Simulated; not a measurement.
# The vacancy V_Cl in SrClF (P4/nmm) at charge 0, part 2 of 2

Wanted: the geometry of V_Cl at charge 0 in SrClF (P4/nmm), and the states that it brings. We take a cell of 24 host atoms with 1 Cl taken out.

Plane-wave PAW DFT, PBEsol; relaxation and single points of a defect supercell.

So far: The starting structure; Geometry, PBEsol.

**3. Levels and charges at this geometry**

Level of this step: plane-wave PAW DFT, PBEsol; single point of a neutral defect supercell on the structure relaxed with PBEsol; PAW set soft_1.

The relaxed structure is kept and the sampling changed to a 2×2×2 shifted mesh. This run also reports how far each state near the gap is spread, and the spin density at the nuclei.

The sampling is now a 2×2×2 shifted mesh.

Input file q0_M1.point/input.yaml:

```yaml
crystal:
  checkpoint: "../q0_M1.relax.run"
  host: checkpoint
basis:
  ecutwfc: 420
  xc_grid: 2
hamiltonian:
  xc: pbesol
  pseudopotentials: { kind: paw, paw: { folder: soft_1 }, xc_functional: pbe }
kpoints:
  mp_grid: { grid: [2, 2, 2], shift: [0.5, 0.5, 0.5] }
magnetization:
  spin_polarized: true
  initial_magnetization: 1
  spin_locking: { lock_magnetization: hard }
scf:
  occupations: { method: fermi_dirac, width: 0.01 }
  max_iter: 60
output:
  forces: true
  eigenvalues: true
  charged_corrections:
    epsilon: [3.01, 3.01, 2.95]
    static_epsilon: [8.94, 8.94, 8.62]
    defect_position: [0.821808, 0.571808, 0.75]
  eigenstates: { localisation: true }
  populations: true
  efg: {}
checkpoint:
  read: "../q0_M1.relax.run"
  write: "../q0_M1.point.run"
  compress: false
  write_wavefunctions: false
  write_every: 100000
```

Run with:

```
$ dft run input.yaml --threads 4 --pin off --max-ram 15073MiB --backend cpu --events-out ev --progress --plain --runs-dir out
```

Numbers of over 12 decimals in the logs are rounded to 6 here.

What it wrote:

```text
[...]
crystal.checkpoint: the structure is that of <dir>, a `relax` run, at its step 5: its result, under pbesol at a charge of 0 e; 23 atoms read, 0 with a starting moment; crystal.structure_sha256 for this input is
Sr: output.efg is read without spin–orbit coupling, which moves field gradients at and beside such atoms by some per cent and up to a factor of two; PAW files take it under magnetization.noncollinear and magnetization.spin_orbit
[...]
Crystal: 23 atoms, lattice volume = 461.544 Å³
Basis set: ecut = 420 eV, 9051 PW (Γ), exchange–correlation on 128×128×128 points (8 copies of the dense FFT grid, shifted against one another)
Bands: 116, of which v1, the nominal top of the filled ones, is band 93 counted from 1 (92 counted from 0)
Symmetry: 1 space group operations
[...]
k-points: 4 of 8 (time reversal used)
[...]
Stability of the state it starts from, as read at its close in the collinear treatment: not read negative (Ritz values of 1 − χ₀K, real part plus size of imaginary part, from 1.1 to 1.6, by its mixing steps under no symmetry); [...]
Starting moments: Σ|m| = 1 μB on 23 of 23 sites; this step starts from the density that it was given
[...]
iter 1 solved again at ethr=9.10e-6 eV; its pass at ethr=3.10e-3 eV (dr2=1.68e-2 eV) is discarded
[...]
SCF iter   9: F=-41818.999822 eV  HF=-41818.999822 eV  |F-HF|=2.55e-10  |Δ(HF+E_count)|=   3.84e-8  Δρ=2.17e-7 (↑1.82e-7 ↓2.17e-7)  dr2=8.66e-10  dr2_m=2.56e-11  M=1.000 μB ∫|m|=1.010 μB  ethr=1.42e-11  ⟨swp⟩=5.5  Hψ=2577  notcnv=0
SCF 1 converged in 9 iterations: F = -41818.999822 eV  dr2 = 8.66e-10
[...]
SCF converged after 9 iterations
[...]
Magnetization: 1.0000 μB (93.0000 up, 92.0000 down)
Absolute magnetization: 1.0092 μB (∫|ρ↑−ρ↓|, with the PAW one-centre terms)
[...]
Per-site moments (μB) at R_I (Å): [(0.014002, 1.018160), (0.014008, 1.018117), (0.013999, 1.018152), [... 20 left out ...]
Free energy (F): -41818.999822 eV
[...]
Internal energy: -41818.999822 eV  (E = F + TS)
E sigma→0 (E₀):  -41818.999822 eV
Fermi energy:    9.374431 (↑ 9.676561, ↓ 6.980143) eV
[...]
--- Forces (eV/Å), atoms counted from 1 ---
  atom   1  Sr     0.08161901    -0.08165593    -0.02932656
  atom   2  Sr    -0.08149015    -0.08184486    -0.02922638
  atom   3  Sr     0.08196984     0.08176066    -0.02938735
  atom   4  Sr    -0.08195105     0.08160367    -0.02933428
  [... 2 atoms left out ...]
  atom   7  Sr     0.00002278    -0.00002458     0.07691657
  [... 5 atoms left out ...]
  atom  13  Cl     0.03114240    -0.03065129    -0.03565476
  [... 3 atoms left out ...]
  atom  17  F     -0.00012276     0.08012595     0.06111751
  [... 1 atom left out ...]
  atom  19  F     -0.00001259    -0.07991761     0.06125389
  atom  20  F      0.07978011     0.00005670     0.06074350
  atom  21  F     -0.08011152     0.00004548     0.06115883
  [... 2 atoms left out ...]
  max |Σ_I F_I| component: 2.55e-5 eV/Å
--- PAW observables at the nuclei: V_zz in 10²¹ V/m², potentials from the cell's mean, atoms counted from 1 ---
  atom   1  Sr V_zz =    +0.754773   η = 0.4439   by run symmetry: allowed
            electrostatic potential = -5508.124068 V   contact ρ = 413721.819941 e/Å³   contact ρ_s (e/Å³): all electrons +0.951816, valence +0.946545
  atom   2  Sr V_zz =    +0.754071   η = 0.4522   by run symmetry: allowed
[...]
atom   3  Sr V_zz =    +0.754187   η = 0.4419   by run symmetry: allowed
[...]
atom   4  Sr V_zz =    +0.754168   η = 0.4488   by run symmetry: allowed
[...]
atom   7  Sr V_zz =    +2.048534   η = 0.0007   by run symmetry: allowed
[...]
atom  13  Cl V_zz =    -1.576946   η = 0.3748   by run symmetry: allowed
[...]
atom  17  F  V_zz =    +0.649164   η = 0.0404   by run symmetry: allowed
[...]
atom  19  F  V_zz =    +0.648930   η = 0.0404   by run symmetry: allowed
[...]
atom  20  F  V_zz =    +0.649113   η = 0.0401   by run symmetry: allowed
[...]
atom  21  F  V_zz =    +0.648821   η = 0.0407   by run symmetry: allowed
[...]
--- Band table (eV; the first three rows and the last of 8) ---
[...]
[... further k-points left out ...]
--- Löwdin populations: 23 sites ---
  site symbol       q [e]    m [muB]
     0     Sr      8.3759     0.0842
     1     Sr      8.3759     0.0842
     2     Sr      8.3759     0.0842
     3     Sr      8.3759     0.0842
  [... 2 atoms left out ...]
     6     Sr      8.3874     0.0926
  [... 5 atoms left out ...]
    12     Cl      7.6949     0.0067
  [... 3 atoms left out ...]
    16      F      7.7738     0.0047
  [... 1 atom left out ...]
    18      F      7.7738     0.0047
    19      F      7.7738     0.0047
    20      F      7.7738     0.0047
  [... 2 atoms left out ...]
  spilling = 0.011133 (of n_electrons = 185.000000)
```

It took 26 s on 4 threads of Arm Neoverse V2, shared host; peak memory 1.4 GiB.

Under PBEsol at a 2×2×2 shifted mesh the largest force component on this structure is 0.08 eV/Å.

States next to the filling edge at the first k-point, on the run's own zero (eigenstates.tsv). The participation number counts the atoms that a state is spread over, of 23; bands count from 0.

```csv
spin,band,energy (eV),occupation,participation,largest share on,share
down,86,4.000,1.00,7.7,Cl11,0.18
down,87,4.107,1.00,7.7,Cl9,0.24
down,88,4.112,1.00,6.4,Cl10,0.23
down,89,4.114,1.00,6.1,Cl10,0.24
down,90,4.131,1.00,6.3,Cl10,0.31
down,91,4.131,1.00,6.3,Cl11,0.31
down,92,10.108,0.00,12.8,Sr7,0.13
down,93,11.471,0.00,12.9,Sr2,0.12
down,94,11.471,0.00,12.9,Sr1,0.12
down,95,11.778,0.00,13.2,Sr7,0.18
down,96,11.955,0.00,16.9,Sr7,0.11
up,87,4.101,1.00,7.7,Cl9,0.25
up,88,4.106,1.00,6.2,Cl10,0.24
up,89,4.108,1.00,6.4,Cl10,0.23
up,90,4.126,1.00,6.2,Cl10,0.31
up,91,4.126,1.00,6.2,Cl11,0.31
up,92,9.012,1.00,12.3,Sr7,0.13
up,93,11.025,0.00,11.4,Sr2,0.14
up,94,11.025,0.00,11.4,Sr1,0.14
up,95,11.524,0.00,11.2,Sr7,0.22
up,96,11.932,0.00,16.2,Sr7,0.12
up,97,11.954,0.00,17.1,Sr8,0.13
```

Under PBEsol at the first k-point of a 2×2×2 shifted mesh, the highest filled state is spin up, spread over 12 of 23 atoms, and the lowest empty one, 1.10 eV above it, is spin down, spread over 13 of 23 atoms.

Löwdin populations of the atoms near the centre, and their excess over far atoms of the same element, which can also hold differences between inequivalent host sites (the log counts sites from 0):

```csv
atom,distance from the centre (Å),electrons,excess
Sr7,3.05,8.387,0.062
Sr4,3.09,8.376,0.050
Sr3,3.09,8.376,0.050
Sr2,3.09,8.376,0.050
Sr1,3.10,8.376,0.050
F19,3.17,7.774,-0.001
F20,3.17,7.774,-0.001
F21,3.17,7.774,-0.001
```

The atoms' spheres hold 0.15 of the 1 μB, none over 0.02 μB.

Isotropic hyperfine couplings from the contact spin densities (Fermi contact term with core polarisation, no dipolar part), the largest:

```csv
atom,isotope,distance from the centre (Å),contact spin density (e/Å³),A (MHz)
F17,19F,3.17,0.112,69.7
F19,19F,3.17,0.112,69.7
F21,19F,3.17,0.112,69.6
F20,19F,3.17,0.112,69.6
Sr2,87Sr,3.09,0.952,-27.4
Sr4,87Sr,3.09,0.952,-27.4
Sr1,87Sr,3.10,0.952,-27.4
Sr3,87Sr,3.09,0.952,-27.4
Sr7,87Sr,3.05,0.708,-20.4
F22,19F,4.90,0.0295,18.4
```

**4. Single point**

The energy is taken again at a 2×2×2 shifted mesh, on the same structure.

q0_M1.s4/input.yaml, as its differences from q0_M1.point/input.yaml of step 3:

```diff
@@ -18,2 +18,3 @@
   max_iter: 60
+  eigensolver: { kind: davidson }
 output:
@@ -25,8 +26,4 @@
     defect_position: [0.821808, 0.571808, 0.75]
-  eigenstates: { localisation: true }
-  populations: true
-  efg: {}
 checkpoint:
-  read: "../q0_M1.relax.run"
-  write: "../q0_M1.point.run"
+  write: "../q0_M1.s4.run"
   compress: false
```

What it wrote:

```text
[...]
Crystal: 23 atoms, lattice volume = 461.544 Å³
Basis set: ecut = 420 eV, 9051 PW (Γ), exchange–correlation on 128×128×128 points (8 copies of the dense FFT grid, shifted against one another)
Bands: 116, of which v1, the nominal top of the filled ones, is band 93 counted from 1 (92 counted from 0)
Symmetry: 1 space group operations
[...]
k-points: 4 of 8 (time reversal used)
[...]
Starting moments: Σ|m| = 1 μB on 23 of 23 sites
[...]
SCF iter  12: F=-41818.999822 eV  HF=-41818.999822 eV  |F-HF|=3.20e-10  |Δ(HF+E_count)|=   3.37e-8  Δρ=3.96e-7 (↑3.88e-7 ↓3.96e-7)  dr2=3.14e-9  dr2_m=1.72e-11  M=1.000 μB ∫|m|=1.010 μB  ethr=7.59e-11  ⟨swp⟩=4.4  Hψ=1988  notcnv=0  defer=3
SCF 1 converged in 12 iterations: F = -41818.999822 eV  dr2 = 3.14e-9
[...]
Internal energy: -41818.999822 eV  (E = F + TS)
E sigma→0 (E₀):  -41818.999822 eV
Fermi energy:    9.374467 (↑ 9.676570, ↓ 6.980179) eV
[...]
--- Forces (eV/Å), atoms counted from 1 ---
  atom   1  Sr     0.08162275    -0.08165695    -0.02933049
  atom   2  Sr    -0.08149429    -0.08184591    -0.02923010
  atom   3  Sr     0.08197172     0.08176170    -0.02939247
  atom   4  Sr    -0.08195308     0.08160472    -0.02933891
  [... 2 atoms left out ...]
  atom   7  Sr     0.00002242    -0.00002473     0.07692812
  [... 5 atoms left out ...]
  atom  13  Cl     0.03114329    -0.03065170    -0.03565834
  [... 3 atoms left out ...]
  atom  17  F     -0.00012286     0.08012038     0.06111358
  [... 1 atom left out ...]
  atom  19  F     -0.00001264    -0.07991182     0.06124913
  atom  20  F      0.07977456     0.00005671     0.06073873
  atom  21  F     -0.08010599     0.00004551     0.06115394
  [... 2 atoms left out ...]
  max |Σ_I F_I| component: 1.71e-5 eV/Å
--- Band table (eV; the first three rows and the last of 8) ---
[...]
[... further k-points left out ...]
[key lines of the parts left out:]
SCF converged after 12 iterations
Magnetization: 1.0000 μB (93.0000 up, 92.0000 down)
Free energy (F): -41818.999822 eV
```

Wall time 30 s (4 threads); peak memory 1.4 GiB; 1.9 min of CPU time.

Under PBEsol at a 2×2×2 shifted mesh the largest force component on this structure is 0.08 eV/Å. Filled and empty levels lie 0.72 eV apart.

The atoms' spheres hold 0.15 of the 1 μB, none over 0.02 μB.

**5. Single point**

The energy is taken again at a 2×2×2 shifted mesh, on the same structure.

q0_M1.s5/input.yaml, as its differences from q0_M1.s4/input.yaml of step 4:

```diff
@@ -18,3 +18,3 @@
   max_iter: 60
-  eigensolver: { kind: davidson }
+  mixing: { algorithm: broyden }
 output:
@@ -27,3 +27,3 @@
 checkpoint:
-  write: "../q0_M1.s4.run"
+  write: "../q0_M1.s5.run"
   compress: false
```

What it wrote:

```text
[...]
Warning: This run holds its total moment fixed (magnetization.spin_locking.lock_magnetization: hard) and mixes its density by anderson or broyden (scf.mixing.algorithm, typed or taken by auto). [...]
[...]
Crystal: 23 atoms, lattice volume = 461.544 Å³
Basis set: ecut = 420 eV, 9051 PW (Γ), exchange–correlation on 128×128×128 points (8 copies of the dense FFT grid, shifted against one another)
Bands: 116, of which v1, the nominal top of the filled ones, is band 93 counted from 1 (92 counted from 0)
Symmetry: 1 space group operations
[...]
k-points: 4 of 8 (time reversal used)
[...]
Starting moments: Σ|m| = 1 μB on 23 of 23 sites
[...]
Internal energy: -41818.999822 eV  (E = F + TS)
E sigma→0 (E₀):  -41818.999822 eV
Fermi energy:    9.374421 (↑ 9.676553, ↓ 6.980152) eV
[...]
--- Forces (eV/Å), atoms counted from 1 ---
  atom   1  Sr     0.08163134    -0.08166822    -0.02937322
  atom   2  Sr    -0.08150261    -0.08185734    -0.02927294
  atom   3  Sr     0.08198209     0.08177303    -0.02943410
  atom   4  Sr    -0.08196332     0.08161593    -0.02938129
  [... 2 atoms left out ...]
  atom   7  Sr     0.00002282    -0.00002459     0.07697684
  [... 5 atoms left out ...]
  atom  13  Cl     0.03114130    -0.03065026    -0.03566112
  [... 3 atoms left out ...]
  atom  17  F     -0.00012274     0.08011839     0.06111316
  [... 1 atom left out ...]
  atom  19  F     -0.00001258    -0.07991001     0.06124956
  atom  20  F      0.07977251     0.00005665     0.06073920
  atom  21  F     -0.08010398     0.00004546     0.06115450
  [... 2 atoms left out ...]
  max |Σ_I F_I| component: 2.75e-5 eV/Å
--- Band table (eV; the first three rows and the last of 8) ---
[...]
[... further k-points left out ...]
[key lines of the parts left out:]
SCF converged after 14 iterations
Magnetization: 1.0000 μB (93.0000 up, 92.0000 down)
Free energy (F): -41818.999822 eV
```

The job ended after 25 s (4 threads; peak memory 1.4 GiB).

Under PBEsol at a 2×2×2 shifted mesh the largest force component on this structure is 0.08 eV/Å. Filled and empty levels lie 0.72 eV apart.

The atoms' spheres hold 0.15 of the 1 μB, none over 0.02 μB.

**6. A series in threads**

q0_M1.s0/input.yaml, as its differences from q0_M1.s5/input.yaml of step 5:

```diff
@@ -18,3 +18,2 @@
   max_iter: 60
-  mixing: { algorithm: broyden }
 output:
@@ -27,3 +26,3 @@
 checkpoint:
-  write: "../q0_M1.s5.run"
+  write: "../q0_M1.s0.run"
   compress: false
```

Single points on the same structure, on Arm Neoverse V2, shared host:

```csv
setting,threads,energy less the last (eV),largest force (eV/Å),SCF cycles,time,peak memory (GiB)
1,1,0.0000,0.082,11,92 s,1.0
2,2,0.0000,0.082,11,47 s,1.1
4,4,0.0000,0.082,11,24 s,1.4
8,4,0.0000,0.082,11,24 s,1.4
```

From the caveats of place-levels on the PBEsol run of this state at a 2×2×2 shifted mesh, each cut to its opening words:

- charge 0 (1 μB): its alignment with the host at atomic sites is doubtful: the cell is too small to show whether the defect's potential has decayed: take a larger one

**7. Outcome**

| Item | Value |
| --- | --- |
| charge | 0 |
| total moment | 1.00 μB, locked in the input |
| energy gained in the first finished relaxation of this state as set up | 0.13 eV, from the randomly displaced start |
| largest displacement from the ideal sites | 0.04 Å |
| atoms nearest to the centre | Sr 3.05, Sr 3.09, Sr 3.09, Sr 3.09, Sr 3.10, F 3.17, F 3.17, F 3.17, F 3.17 Å |
| highest filled state at the first k-point | spin up, spread over 12 of 23 atoms |
| lowest empty state at the first k-point | 1.10 eV above it, spin down, spread over 13 of 23 atoms |
| largest contact hyperfine coupling | 70 MHz (19F, F17) |

What this shows: At charge 0 the cell relaxes by 0.13 eV from its start (a figure that depends in part on that start) in its first finished relaxation; after the last one (PBEsol) atoms stand up to 0.04 Å from the ideal sites; at the first k-point the highest filled state is spread over 12 of 23 atoms and the lowest empty one lies 1.10 eV above it. place-levels (PBEsol) holds charge 0 at 1 μB, and puts (+1/0) at 4.45 eV and (0/−1) at 5.63 eV above the valence top, with a gap of 5.71 eV. The energy fell by 0.133 eV from the randomly displaced start; against the sites as typed, Cl12 ends farthest off, by 0.04 Å, once the mean shift is taken out. Keep in mind: the images are only 8.2 Å apart; PBEsol makes the gap too small and tends to spread out bound carriers.

[Logs are printed without paths, hosts, clocks, repeated set-up lines and the standing remarks that a program may print on its own settings, such as how far it seeks lower states.]

[Hosts, paths, dates, database ids (printed as entryN), source tags and the programs' standing remarks are cut or masked in the printed files.]

[A defect's name tells the site on which it was built; relaxed atoms can leave that site.]

[For some hosts the program warned that the k-mesh of the response run may be too coarse for force constants and the static dielectric constant; such warnings are not shown here.]
